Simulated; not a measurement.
## PbS (Galena, Fm-3m): energy less the reference against strain, fitted and tested on a withheld row

The database entry behind the starting cell differs from later determinations by our own check (about 0.1 % short), so it need not match the best structure at ambient conditions.

System: PbS (Galena, Fm-3m), 1 S and 1 Pb in the cell. From the study “PbS (Galena, Fm-3m) under biaxial strain in the (001) plane”.

Method: DFT LDA, scalar-relativistic, plane waves, PAW; PAW set soft_1. Settings shared by all rows: cutoff 420 eV. Spin-orbit coupling is left out, which can matter for the heavy elements here. The PAW files were made for PBE; the program adapts parts of them to the functional of the run, but their partial waves stay those of PBE, an approximation that was not tested in this session. Only the zone centre was solved, so an instability at another wavevector cannot show here.

Stress is positive in compression; energies are extrapolated to zero smearing, and E0 is that at rest; imaginary frequencies occur in the series; the edges not held and the atoms are relaxed in each cell.

The table, with one value held back:

```
strain (%)  energy less the reference (meV/atom)
        -4                                 50.46
        -3                                     ?
        -2                                 11.61
        -1                                  2.83
         0                                  0.00
         1                                  2.64
         2                                 10.15
         3                                 21.98
         4                                 37.60
```

**Question.** Choose a law, fit it, and give the withheld energy less the reference (strain = -3 %).

**Law.** Counted from rest, the energy starts with the square of the strain, and a cubic term holds the first anharmonic part. In symbols, E = c2 x² + c3 x³, x in %, with energy less the reference in meV/atom.

**Fit.** Least squares on 7 rows gives c2 = 2.7491 and c3 = -0.10049.

| strain (%) | computed | fit | computed − fit |
| --- | --- | --- | --- |
| -4 | 50.46 | 50.417 | 0.043 |
| -2 | 11.61 | 11.800 | -0.190 |
| -1 | 2.83 | 2.850 | -0.020 |
| 1 | 2.64 | 2.649 | -0.009 |
| 2 | 10.15 | 10.192 | -0.042 |
| 3 | 21.98 | 22.029 | -0.049 |
| 4 | 37.60 | 37.554 | 0.046 |

The cubic term is negative, so stretching costs less than compression of the same size.

**Prediction.** At strain = -3 % the law predicts 27.455 meV/atom. The computed value is 27.23 meV/atom, 0.225 below the prediction. The row lies between fitted rows, so this is an interpolation. The miss is 2.8 times the rms residual of the fit, 0.080.

Measured cost of this study's runs, whether or not they are used above (LDA, PbS, 2 atoms, cutoff 420 eV), all on 4 threads of Intel Xeon at 2.50GHz (Skylake/Cascade Lake), shared host:

| run | k-mesh | runs | wall time |
| --- | --- | --- | --- |
| cell relaxation | 10×10×10 | 1 | 14 s |
| cell relaxation | 12×12×12 | 9 | 9.3 to 23 s each |
| DFPT phonons | 12×12×12 | 9 | 28 to 58 s each |

[Logs are printed without paths, hosts, clocks, repeated set-up lines and the standing remarks that a program may print on its own settings, such as how far it seeks lower states.]

[Hosts, paths, dates, database ids (printed as entryN), source tags and the programs' standing remarks are cut or masked in the printed files.]
